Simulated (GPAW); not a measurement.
## A GW run on PbO (P4/nmm) in GPAW, with inputs changed

Aim: change inputs of a GW run on PbO (P4/nmm) and see what moves.

Method: PBE and many-body steps on it, plane waves, in GPAW 26.7.0.

The database entry behind the starting cell differs from later determinations by our own check (c about 1 % long), so it need not match the best structure at ambient conditions.

## (1) Set-up

The structure is tetragonal, space group P4/nmm (No. 129). The conventional cell has a = 3.960 Å, b = 3.960 Å, c = 5.070 Å, α = 90.00°, β = 90.00°, γ = 90.00°. Nearest to Pb lie 4 O at 2.32 Å. Nearest to O lie 4 Pb at 2.32 Å. Farther neighbours and most contacts between anions are not listed.

Structure file:

```xyz
4
Lattice="3.9600 0.0000 0.0000 0.0000 3.9600 0.0000 0.0000 0.0000 5.0700" Properties=species:S:1:pos:R:3 pbc="T T T"
Pb    0.0000    1.9800    1.2093
Pb    1.9800    0.0000    3.8607
O     0.0000    0.0000    0.0000
O     1.9800    1.9800    0.0000
```

The cell and positions come from the Crystallography Open Database and are kept as given unless a step says otherwise. Spin-orbit coupling is left out unless a step names it.

## (2) Base

This step: GPAW 26.7.0; G0W0 on PBE, plane waves, PAW.

G0W0 replaces the xc potential by the self-energy, built once from these orbitals. Only a window of levels is corrected, while the sums run over the empty bands that the input names.

The input, run.py:

```python
import json
import numpy as np
from gpaw.mpi import world
from gpaw.response.g0w0 import G0W0

gw = G0W0('full.gpw',
    filename='gw',
    kpts=[0, 15],
    bands=(18, 22),
    ecut=125,
    nbands=252,
    integrate_gamma='WS',
    ppa=True)
gw.calculate()
res = {mode: {k: v for k, v in r.items() if k != 'sigma_eskwn'}
       for mode, r in gw.all_results.items()}

if world.rank == 0:
    with open('result.json', 'w') as f:
        json.dump(res, f, default=lambda x: x.tolist())
```

On the command line:

```
$ mpirun -n 4 gpaw python run.py
```

Numbers of over 12 decimals in the logs are rounded to 6 here.

The program printed:

```text
Using integrator: PointIntegrator
FrequencyGridDescriptor(from 0.000+0.000j to 0.000+27.211j eV, 2 points)
Nonperiodic BCs:  [False False False]
Using integrator: PointIntegrator
FrequencyGridDescriptor(from 0.000+0.000j to 0.000+27.211j eV, 2 points)
Nonperiodic BCs:  [False False False]
  ___  _ _ _
 |   || | | |
 | | || | | |
 |__ ||_____|
 |___|

BZ k-points: Symmetries present (total): 8

  [... matrices ...]
64 k-points: 4 x 4 x 4 Monkhorst-Pack grid + [1/8,1/8,1/8]
18 k-points in the irreducible part of the Brillouin zone
       k-points in crystal coordinates                weights
   0:     0.00000000    0.00000000    0.00000000          1/64
   1:     0.00000000    0.00000000    0.25000000          2/64
   2:     0.00000000    0.00000000    0.50000000          1/64
   3:     0.25000000    0.00000000    0.00000000          4/64
   4:     0.25000000    0.00000000    0.25000000          8/64
   5:     0.25000000    0.00000000    0.50000000          4/64
   6:     0.25000000    0.25000000    0.00000000          4/64
   7:     0.25000000    0.25000000    0.25000000          8/64
   8:     0.25000000    0.25000000    0.50000000          4/64
   9:     0.50000000    0.00000000    0.00000000          2/64
          ...
  17:     0.50000000    0.50000000    0.50000000          1/64

Distributing spins, k-points and bands (1 x 2 x 4) over 4 processes
Number of blocks: 1

Quasi particle states:
k-points (IBZ indices): [0, 15]
Band range: (18, 22)
  [... matrices ...]
Computational parameters:
Plane wave cut-off: 125 eV
Number of bands: 252
Coulomb cutoff: None
Broadening: 0.1 eV

fxc modes: GW
Kernel: RPA
Using Godby-Needs plasmon-pole approximation:
  Fitting energy: i*E0, E0 = 1.000 Hartree
Summing all q:

Calculating screened Coulomb potential
No Coulomb truncation
FrequencyGridDescriptor(from 0.000+0.000j to 0.000+27.211j eV, 2 points)
Removing empty qpoint cache files...

Calculating chi0 body with:
    Ground state adapter containing:
    Number of spins: 1
    Number of kpoints: 64
    Number of irreducible kpoints: 18
    Number of completely occupied states: 20
    Number of partially occupied states: 20
    Occupied states memory: 5.2734375 M / cpu

    Linear response parametrization:
    q_c: [0.0, 0.0, 0.0]
    Number of frequency points: 2
    Planewave cutoff: 125.0
    Number of bands: 252
    Number of planewaves: 253
    Broadening (eta): 1e-06
    comm.size: 4
    kncomm.size: 4
    blockcomm.size: 1

    Memory estimate of potentially large arrays:
        chi0_wGG: 1.953400 M / cpu
Integrating chi0 body.

Symmetries of q_c:
    Direct symmetries (Uq -> q): 8
    Indirect symmetries (TUq -> q): 8
In total 16 allowed symmetries.

  [... matrices ...]
18 groups of equivalent kpoints. 71.875% reduction.

Integral kind: response function
Integrating chi0 head and wings.

Symmetries of q_c:
    Direct symmetries (Uq -> q): 8
    Indirect symmetries (TUq -> q): 8
In total 16 allowed symmetries.

  [... matrices ...]
18 groups of equivalent kpoints. 71.875% reduction.

Integral kind: response function wings

Calculating chi0 body with:
    Ground state adapter containing:
    Number of spins: 1
    Number of kpoints: 64
    Number of irreducible kpoints: 18
    Number of completely occupied states: 20
    Number of partially occupied states: 20
    Occupied states memory: 5.2734375 M / cpu

    Linear response parametrization:
[... the further q-points ...]

Results:
f:      Occupation numbers
eps:     KS-eigenvalues [eV]
vxc:     KS vxc [eV]
exx:     Exact exchange [eV]
sigma:   Self-energies [eV]
dsigma:  Self-energy derivatives
Z:       Renormalization factors
qp:      QP-energies [eV]

k-point 0 (0): (0.000, 0.000, 0.000)                GW
band       f     eps     vxc     exx   sigma  dsigma       Z      qp
                                                                   GW
  18   1.000   4.064 -20.616 -25.576   4.657  -0.354   0.739   3.840
  19   1.000   5.735 -19.588 -21.991   2.174  -0.284   0.779   5.557
  20   0.000   8.091 -14.027 -10.056  -3.485  -0.212   0.825   8.493
  21   0.000  11.168 -12.719  -8.162  -4.149  -0.212   0.825  11.504

k-point 1 (15): (0.500, 0.500, 0.000)                GW
band       f     eps     vxc     exx   sigma  dsigma       Z      qp
                                                                   GW
  18   1.000   4.672 -21.414 -26.211   4.629  -0.349   0.741   4.548
  19   1.000   4.672 -21.414 -26.211   4.629  -0.349   0.741   4.548
  20   0.000   6.833 -11.127  -7.864  -3.177  -0.206   0.829   6.904
  21   0.000   6.833 -11.127  -7.864  -3.177  -0.206   0.829   6.904
```

Wall time 3.8 min (4 MPI ranks of Intel Xeon Platinum 8488C (Sapphire Rapids), shared host); peak memory 1.7 GiB; 15 min of CPU time.

Numbers from this step:

```yaml
g0w0_gap_on_the_points_computed: 1.348 eV
least_direct_g0w0_gap_on_the_computed_points: 2.356 eV
z_at_the_valence_top: 0.7787
z_at_the_conduction_bottom: 0.8289
starting_gap_on_the_mesh: 1.098 eV
k_of_the_valence_top: 0, 0, 0
k_of_the_conduction_bottom: 0.5, 0.5, 0
```

The gap on the mesh goes from 1.10 eV to 1.35 eV, a correction of +0.25 eV.

## (3) Fit frequency of the plasmon pole

Changes to run.py since step 2:

```diff
@@ -12,3 +12,4 @@
     integrate_gamma='WS',
-    ppa=True)
+    ppa=True,
+    E0=50.0)
 gw.calculate()
```

On the command line:

```
$ mpirun -n 4 gpaw python run.py
```

The program printed:

```text
Using integrator: PointIntegrator
FrequencyGridDescriptor(from 0.000+0.000j to 0.000+50.000j eV, 2 points)
Nonperiodic BCs:  [False False False]
Using integrator: PointIntegrator
FrequencyGridDescriptor(from 0.000+0.000j to 0.000+50.000j eV, 2 points)
Nonperiodic BCs:  [False False False]
  ___  _ _ _
 |   || | | |
 | | || | | |
 |__ ||_____|
 |___|

BZ k-points: Symmetries present (total): 8

  [... matrices ...]
64 k-points: 4 x 4 x 4 Monkhorst-Pack grid + [1/8,1/8,1/8]
18 k-points in the irreducible part of the Brillouin zone
       k-points in crystal coordinates                weights
   0:     0.00000000    0.00000000    0.00000000          1/64
   1:     0.00000000    0.00000000    0.25000000          2/64
   2:     0.00000000    0.00000000    0.50000000          1/64
[...]
9:     0.50000000    0.00000000    0.00000000          2/64
          ...
  17:     0.50000000    0.50000000    0.50000000          1/64

Distributing spins, k-points and bands (1 x 2 x 4) over 4 processes
Number of blocks: 1

Quasi particle states:
k-points (IBZ indices): [0, 15]
Band range: (18, 22)
  [... matrices ...]
Computational parameters:
Plane wave cut-off: 125 eV
Number of bands: 252
Coulomb cutoff: None
Broadening: 0.1 eV

fxc modes: GW
Kernel: RPA
Using Godby-Needs plasmon-pole approximation:
  Fitting energy: i*E0, E0 = 1.837 Hartree
Summing all q:

Calculating screened Coulomb potential
No Coulomb truncation
FrequencyGridDescriptor(from 0.000+0.000j to 0.000+50.000j eV, 2 points)
Removing empty qpoint cache files...

Calculating chi0 body with:
    Ground state adapter containing:
    Number of spins: 1
    Number of kpoints: 64
    Number of irreducible kpoints: 18
    Number of completely occupied states: 20
    Number of partially occupied states: 20
[...]
Number of frequency points: 2
    Planewave cutoff: 125.0
    Number of bands: 252
    Number of planewaves: 253
    Broadening (eta): 1e-06
    comm.size: 4
    kncomm.size: 4
    blockcomm.size: 1

    Memory estimate of potentially large arrays:
        chi0_wGG: 1.953400 M / cpu
Integrating chi0 body.

Symmetries of q_c:
    Direct symmetries (Uq -> q): 8
    Indirect symmetries (TUq -> q): 8
In total 16 allowed symmetries.

  [... matrices ...]
18 groups of equivalent kpoints. 71.875% reduction.

Integral kind: response function
Integrating chi0 head and wings.

Symmetries of q_c:
    Direct symmetries (Uq -> q): 8
    Indirect symmetries (TUq -> q): 8
In total 16 allowed symmetries.

  [... matrices ...]
18 groups of equivalent kpoints. 71.875% reduction.

Integral kind: response function wings

Calculating chi0 body with:
    Ground state adapter containing:
    Number of spins: 1
    Number of kpoints: 64
    Number of irreducible kpoints: 18
    Number of completely occupied states: 20
    Number of partially occupied states: 20
    Occupied states memory: 5.2734375 M / cpu

    Linear response parametrization:
[... the further q-points ...]

Results:
f:      Occupation numbers
eps:     KS-eigenvalues [eV]
vxc:     KS vxc [eV]
exx:     Exact exchange [eV]
sigma:   Self-energies [eV]
dsigma:  Self-energy derivatives
Z:       Renormalization factors
qp:      QP-energies [eV]

k-point 0 (0): (0.000, 0.000, 0.000)                GW
band       f     eps     vxc     exx   sigma  dsigma       Z      qp
                                                                   GW
  18   1.000   4.064 -20.616 -25.576   4.569  -0.308   0.765   3.765
  19   1.000   5.735 -19.588 -21.991   2.106  -0.254   0.797   5.498
  20   0.000   8.091 -14.027 -10.056  -3.584  -0.191   0.840   8.416
[...]
k-point 1 (15): (0.500, 0.500, 0.000)                GW
band       f     eps     vxc     exx   sigma  dsigma       Z      qp
                                                                   GW
[...]
20   0.000   6.833 -11.127  -7.864  -3.291  -0.185   0.844   6.810
  21   0.000   6.833 -11.127  -7.864  -3.291  -0.185   0.844   6.809
```

Elapsed: 4 min, on 4 MPI ranks; peak memory 1.7 GiB; 16 min of CPU time.

This step gave:

```
G0W0 gap on the points computed              : 1.311 eV
least direct G0W0 gap on the computed points : 2.322 eV
Z at the valence top                         : 0.7972
Z at the conduction bottom                   : 0.8439
starting gap on the mesh                     : 1.098 eV
k of the valence top                         : 0, 0, 0
k of the conduction bottom                   : 0.5, 0.5, 0
```

Against G0W0 in GPAW (4×4×4 mesh, 252 bands, screening to 125 eV, Godby-Needs plasmon pole), the gap moves by −0.036 eV.

## (4) Treatment of q = 0

Changes to run.py since step 3:

```diff
@@ -11,5 +11,4 @@
     nbands=252,
-    integrate_gamma='WS',
-    ppa=True,
-    E0=50.0)
+    integrate_gamma='sphere',
+    ppa=True)
 gw.calculate()
```

On the command line:

```
$ mpirun -n 4 gpaw python run.py
```

The program printed:

```text
Using integrator: PointIntegrator
FrequencyGridDescriptor(from 0.000+0.000j to 0.000+27.211j eV, 2 points)
Nonperiodic BCs:  [False False False]
Using integrator: PointIntegrator
FrequencyGridDescriptor(from 0.000+0.000j to 0.000+27.211j eV, 2 points)
Nonperiodic BCs:  [False False False]
  ___  _ _ _
 |   || | | |
 | | || | | |
 |__ ||_____|
 |___|

BZ k-points: Symmetries present (total): 8

  [... matrices ...]
64 k-points: 4 x 4 x 4 Monkhorst-Pack grid + [1/8,1/8,1/8]
18 k-points in the irreducible part of the Brillouin zone
[...]
GW
  18   1.000   4.064 -20.616 -25.576   4.584  -0.350   0.741   3.785
  19   1.000   5.735 -19.588 -21.991   2.119  -0.280   0.781   5.513
  20   0.000   8.091 -14.027 -10.056  -3.434  -0.209   0.827   8.535
[...]
k-point 1 (15): (0.500, 0.500, 0.000)                GW
band       f     eps     vxc     exx   sigma  dsigma       Z      qp
                                                                   GW
[...]
20   0.000   6.833 -11.127  -7.864  -3.140  -0.203   0.831   6.935
  21   0.000   6.833 -11.127  -7.864  -3.140  -0.203   0.831   6.935
```

Wall time 3.8 min (4 MPI ranks); peak memory 1.7 GiB.

Numbers from this step:

```
G0W0 gap on the points computed              : 1.423 eV
least direct G0W0 gap on the computed points : 2.444 eV
starting gap on the mesh                     : 1.098 eV
k of the valence top                         : 0, 0, 0
k of the conduction bottom                   : 0.5, 0.5, 0
```

Against G0W0 in GPAW (4×4×4 mesh, 252 bands, screening to 125 eV, Godby-Needs plasmon pole), the gap moves by +0.075 eV.

## (5) Low response cutoff

Changes to run.py since step 4:

```diff
@@ -9,5 +9,5 @@
     bands=(18, 22),
-    ecut=125,
+    ecut=30,
     nbands=252,
-    integrate_gamma='sphere',
+    integrate_gamma='WS',
     ppa=True)
```

On the command line:

```
$ mpirun -n 4 gpaw python run.py
```

The program printed:

```text
Using integrator: PointIntegrator
FrequencyGridDescriptor(from 0.000+0.000j to 0.000+27.211j eV, 2 points)
Nonperiodic BCs:  [False False False]
Using integrator: PointIntegrator
FrequencyGridDescriptor(from 0.000+0.000j to 0.000+27.211j eV, 2 points)
Nonperiodic BCs:  [False False False]
  ___  _ _ _
 |   || | | |
 | | || | | |
 |__ ||_____|
 |___|

BZ k-points: Symmetries present (total): 8

  [... matrices ...]
64 k-points: 4 x 4 x 4 Monkhorst-Pack grid + [1/8,1/8,1/8]
18 k-points in the irreducible part of the Brillouin zone
       k-points in crystal coordinates                weights
   0:     0.00000000    0.00000000    0.00000000          1/64
   1:     0.00000000    0.00000000    0.25000000          2/64
   2:     0.00000000    0.00000000    0.50000000          1/64
[...]
9:     0.50000000    0.00000000    0.00000000          2/64
          ...
  17:     0.50000000    0.50000000    0.50000000          1/64

Distributing spins, k-points and bands (1 x 2 x 4) over 4 processes
Number of blocks: 1

Quasi particle states:
k-points (IBZ indices): [0, 15]
Band range: (18, 22)
  [... matrices ...]
Computational parameters:
Plane wave cut-off: 30 eV
Number of bands: 252
Coulomb cutoff: None
Broadening: 0.1 eV

fxc modes: GW
Kernel: RPA
Using Godby-Needs plasmon-pole approximation:
  Fitting energy: i*E0, E0 = 1.000 Hartree
Summing all q:

Calculating screened Coulomb potential
No Coulomb truncation
FrequencyGridDescriptor(from 0.000+0.000j to 0.000+27.211j eV, 2 points)
Removing empty qpoint cache files...

Calculating chi0 body with:
    Ground state adapter containing:
    Number of spins: 1
    Number of kpoints: 64
    Number of irreducible kpoints: 18
    Number of completely occupied states: 20
    Number of partially occupied states: 20
[...]
Number of frequency points: 2
    Planewave cutoff: 30.0
    Number of bands: 252
    Number of planewaves: 29
    Broadening (eta): 1e-06
    comm.size: 4
    kncomm.size: 4
    blockcomm.size: 1

    Memory estimate of potentially large arrays:
        chi0_wGG: 0.025665 M / cpu
Integrating chi0 body.

Symmetries of q_c:
    Direct symmetries (Uq -> q): 8
    Indirect symmetries (TUq -> q): 8
In total 16 allowed symmetries.

  [... matrices ...]
18 groups of equivalent kpoints. 71.875% reduction.

Integral kind: response function
Integrating chi0 head and wings.

Symmetries of q_c:
    Direct symmetries (Uq -> q): 8
    Indirect symmetries (TUq -> q): 8
In total 16 allowed symmetries.

  [... matrices ...]
18 groups of equivalent kpoints. 71.875% reduction.

Integral kind: response function wings

Calculating chi0 body with:
    Ground state adapter containing:
    Number of spins: 1
    Number of kpoints: 64
    Number of irreducible kpoints: 18
    Number of completely occupied states: 20
    Number of partially occupied states: 20
    Occupied states memory: 5.2734375 M / cpu

    Linear response parametrization:
[... the further q-points ...]

Results:
f:      Occupation numbers
eps:     KS-eigenvalues [eV]
vxc:     KS vxc [eV]
exx:     Exact exchange [eV]
sigma:   Self-energies [eV]
dsigma:  Self-energy derivatives
Z:       Renormalization factors
qp:      QP-energies [eV]

k-point 0 (0): (0.000, 0.000, 0.000)                GW
band       f     eps     vxc     exx   sigma  dsigma       Z      qp
                                                                   GW
  18   1.000   4.064 -20.616 -25.576   4.611  -0.307   0.765   3.796
  19   1.000   5.735 -19.588 -21.991   2.350  -0.248   0.801   5.693
  20   0.000   8.091 -14.027 -10.056  -3.345  -0.201   0.833   8.613
[...]
k-point 1 (15): (0.500, 0.500, 0.000)                GW
band       f     eps     vxc     exx   sigma  dsigma       Z      qp
                                                                   GW
[...]
20   0.000   6.833 -11.127  -7.864  -3.131  -0.201   0.833   6.943
  21   0.000   6.833 -11.127  -7.864  -3.131  -0.201   0.833   6.943
```

Wall time 2.3 min (4 MPI ranks); peak memory 1.7 GiB.

This step gave:

```yaml
g0w0_gap_on_the_points_computed: 1.251 eV
least_direct_g0w0_gap_on_the_computed_points: 2.477 eV
z_at_the_valence_top: 0.8014
z_at_the_conduction_bottom: 0.8329
starting_gap_on_the_mesh: 1.098 eV
k_of_the_valence_top: 0, 0, 0
k_of_the_conduction_bottom: 0.5, 0.5, 0
```

(Continued in part 2 of 2.)

[Paths, hosts, dates, memory and timing lines, banners, echoed tables and standing remarks are left out of the program output.]

[Logs are printed without paths, hosts, clocks, repeated set-up lines and the standing remarks that a program may print on its own settings, such as how far it seeks lower states.]

[Runs of the session that timed out or met a known fault of the program may be left out.]

[Hosts, paths, dates, database ids (printed as entryN), source tags and the programs' standing remarks are cut or masked in the printed files.]
